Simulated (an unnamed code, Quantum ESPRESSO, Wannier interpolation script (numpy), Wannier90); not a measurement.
# Do two codes agree on the Hall response of Au?, part 2 of 2

Aim: run one cell of Au through two programs and see how far the Hall conductivities agree.

unnamed code, and Quantum ESPRESSO with Wannier90; PBEsol, plane waves, spinors with spin–orbit coupling; Wannier interpolation.

So far. Step 4 (Interpolation on dense meshes): On the meshes from coarse to fine the spin Hall component z:xy at 300 K reads 380, 379 and 379 (hbar/e) S/cm. The last step changes it by under 1 %, so at the Fermi energy the sum has settled for this model. Step 5 (SCF on spinors, Quantum ESPRESSO): The run, held to time reversal, converged; its Fermi energy lies at 20.70 eV on this program's zero.

The database entry behind the starting cell differs from later determinations by our own check (0.1 to 0.3 % short, probably kX units), so it need not match the best structure at ambient conditions.

### Step 9. Berry-phase sums

Level of this step: Wannier interpolation of PBEsol plane-wave DFT on spinors with spin-orbit coupling, PseudoDojo norm-conserving fully relativistic potentials; rigid bands, intrinsic parts (Wannier interpolation script (numpy)).

The same sums are made on Wannier90's model.

A script takes Wannier90's subspace and gauge as they are, with no iterations of its own, and reads the exact spin matrices. Pairs of states closer than 0.02 eV are damped in the spin and orbital sums (the key broadening serves the optics alone). Meshes are rounded to multiples of the Wannier mesh, and the results are averaged over the point group, which imposes its zeros and equalities. 

berry.in

```
seed = w
model = wannier90
reduce_mesh = true
fermi_energy = 20.70484
temperature = 300
threads = 4
electrons = 11
meshes = 42 42 42  90 90 90  132 132 132
outer_window = 10.58 57.84
frozen_window = 10.58 23.7
broadening = 0.05
```

Started as:

```sh
python berry.py berry.in
```

What it wrote:

```text
Wannier interpolation of Berry-phase quantities

 bands 38, functions 18, k-points 216 (6 6 6), neighbours 8
 states in the outer window: 32 to 36; frozen: 10 to 12
 subspace: Omega_I = 14.0070 A^2 [...]; least singular value of the projections 1.68e-01; [...]; share on the trial orbitals 0.9959
 total spread 24.1810 A^2
   n      centre (A)                     spread (A^2)
   1    0.0000    0.0000    0.0000     1.8630
   2    0.0000    0.0000    0.0000     1.8630
   3    0.0000    0.0000    0.0000     2.0962
   4    0.0000    0.0000    0.0000     2.0962
   5    0.0000    0.0000    0.0000     2.0962
   6    0.0000    0.0000    0.0000     2.0962
[...]
sums are averaged over 96 operations of the point group (48 with time reversal)
 Fermi level of the model for 11 electrons at 300 K: 20.9038 eV (+199 meV from the typed one)
 model ready after 3 s

 anomalous Hall conductivity at the Fermi level (S/cm)
   mesh            T = 0: yz          zx          xy    |  T: yz          zx          xy       seconds   points summed
   42   42   42          0.0         0.0         0.0  |         0.0         0.0         0.0       8.8     74088
   90   90   90          0.0         0.0         0.0  |         0.0         0.0         0.0       3.2     25920
  132  132  132          0.0         0.0         0.0  |         0.0         0.0         0.0       8.3     70848
 mesh 42 42 42: spin Hall z:xy x:yz y:zx     373.2     373.2     373.2; orbital    -803.4    -803.4    -803.4; Nernst   0.000   0.000   0.000
 mesh 90 90 90: spin Hall z:xy x:yz y:zx     373.0     373.0     373.0; orbital    -803.1    -803.1    -803.1; Nernst   0.000   0.000   0.000
 mesh 132 132 132: spin Hall z:xy x:yz y:zx     372.9     372.9     372.9; orbital    -803.2    -803.2    -803.2; Nernst   0.000   0.000   0.000
 largest part removed by the averaging on the shifted mesh 42 42 42 (noise of model and mesh): ahc 0, shc 0, ohc 1

 at the Fermi level, T = 300 K: states below 11.000, density of states 0.299 /eV a cell
[...]
plasma energies xx yy zz (eV):    8.682    8.682    8.682
[...]
spin Hall conductivity ((hbar/e) S/cm); rows current, columns field
   x         0.0        0.0        0.0
             0.0        0.0      372.9
             0.0     -372.9        0.0
   y         0.0        0.0     -372.9
             0.0        0.0        0.0
           372.9        0.0        0.0
   z         0.0      372.9        0.0
          -372.9        0.0        0.0
             0.0        0.0        0.0
 orbital (atom-centred) Hall conductivity ((hbar/e) S/cm); rows current, columns field
   x         0.0        0.0        0.0
             0.0        0.0     -803.2
             0.0      803.2        0.0
   y         0.0        0.0      803.2
             0.0        0.0        0.0
          -803.2        0.0        0.0
   z         0.0     -803.2        0.0
           803.2        0.0        0.0
             0.0        0.0        0.0
[...]
done after 23 s
```

It took 23 s on 4 threads of Arm Neoverse V2, shared host; peak memory 0.26 GiB.

Counting electrons on the dense mesh moves the Fermi energy by +199 meV from the typed one; the mesh and smearing of the self-consistent run and the miss of the model all enter. All sums of the script use the moved value.

The model follows the run's bands within 1.5 eV of the Fermi energy to 15 meV r.m.s. and 45 meV at worst, inside the 50 and 400 meV that were set as limits.

On the meshes from coarse to fine the spin Hall component z:xy at 300 K reads 373, 373 and 373 (hbar/e) S/cm. The last step changes it by under 1 %, so at the Fermi energy the sum has settled for this model.

### Step 10. The two chains compared

Potentials: PAW in the unnamed code, norm-conserving in Quantum ESPRESSO. Cutoffs 420 and 884.4 eV, self-consistent meshes 9×9×9 and 9×9×9, smearing 0.05 and 0.05 eV.

```tsv
quantity	unnamed code	Quantum ESPRESSO
spin Hall conductivity ((hbar/e) S/cm)	379	373
miss along the path near the Fermi energy, r.m.s. (eV)	0.02375	0.0154
```

The runs together, line z:xy. Spin Hall conductivity, z:xy against shift of the Fermi energy, zero at the neutral filling; values in (hbar/e) S/cm:

```tsv
shift of the Fermi energy (eV)	unnamed code	Quantum ESPRESSO
-1.50	1352	1329
-1.40	1169	1148
-1.35	1089	1070
-1.25	963	946
-1.20	909	894
-1.10	818	804
-1.00	745	733
-0.95	714	703
-0.85	659	648
-0.75	610	600
-0.70	588	578
-0.60	547	538
-0.55	528	519
-0.45	494	486
-0.35	464	456
-0.30	449	442
-0.20	424	416
-0.10	400	394
-0.05	390	383
0.00	379	373
0.05	370	363
0.10	360	354
0.20	343	338
0.30	328	322
0.35	320	315
0.45	307	302
0.55	295	290
0.60	289	285
0.70	279	275
0.75	274	270
0.85	265	261
0.95	257	253
1.00	253	250
1.10	246	243
1.20	240	237
1.25	237	234
1.35	232	230
1.40	230	228
1.50	227	224
```

### Step 11. By hand

The volume an atom is 16.85 Å³, and its cube root, d = 2.56 Å, serves as a length scale. One conductance quantum over that length gives (e²/h)/d = 3.874×10⁻⁵ S / 2.56×10⁻⁸ cm = 1513 S/cm. The computed 373 (ħ/e) × S/cm is 0.25 of that. For a sample with a resistivity of 50 μΩ cm (σ = 2×10⁴ S/cm, a value assumed for the example) the spin Hall angle, θ = (2e/ħ) σ_s/σ, would be 2 × 373/20000 = 3.7 %; authors who leave out the factor 2 quote half of that.

### Step 12. What came out

- spin Hall conductivity, the unnamed code: 379 (hbar/e) S/cm
- spin Hall conductivity, Quantum ESPRESSO: 373 (hbar/e) S/cm

In words: The spin Hall conductivities, 379 and 373, differ by 1.6 % of the larger. Along the transition series the intrinsic spin Hall conductivity tends to be negative up to about seven s and d electrons an atom and positive beyond, following the sign of L·S. This crystal has 11, and its sign follows the trend. Over the scan the two curves (z:xy) lie furthest apart at a shift of -1.50 eV (1352 against 1329), which is 1.7 % of the larger curve's peak. Both models are summed by one script on like meshes, so this tests the states and the Wannier functions, not the sum. The spin operators differ too: projected for the unnamed code, exact for Quantum ESPRESSO. postw90, at 0 K, on coarse meshes and at the typed Fermi energy (-199 meV from the one used above), gives a spin Hall component z:xy of 328 on 30×30×30; sums at 0 K on such meshes scatter, so these are rough checks. The orbital Hall values in the logs, -956 and -803, use the same shells but different trial orbitals. Only the intrinsic part is computed; wherever there are carriers, scattering adds side-jump and skew parts of either sign.

[Logs and program files are shortened in this print: banners, set-up blocks, solver, clock and traceback lines can be left out without a mark of their own.]

[Logs are printed without paths, hosts, clocks, repeated set-up lines and the standing remarks that a program may print on its own settings, such as how far it seeks lower states.]

[Hosts, paths, dates, database ids (printed as entryN), source tags and the programs' standing remarks are cut or masked in the printed files.]

[Where a cell is said to come from a database of computed structures, the database is the Materials Project.]

[Lattice constants of own cells that a recipe calls measured were typed without a cited source.]

[This study's Quantum ESPRESSO runs used version 7.5.]
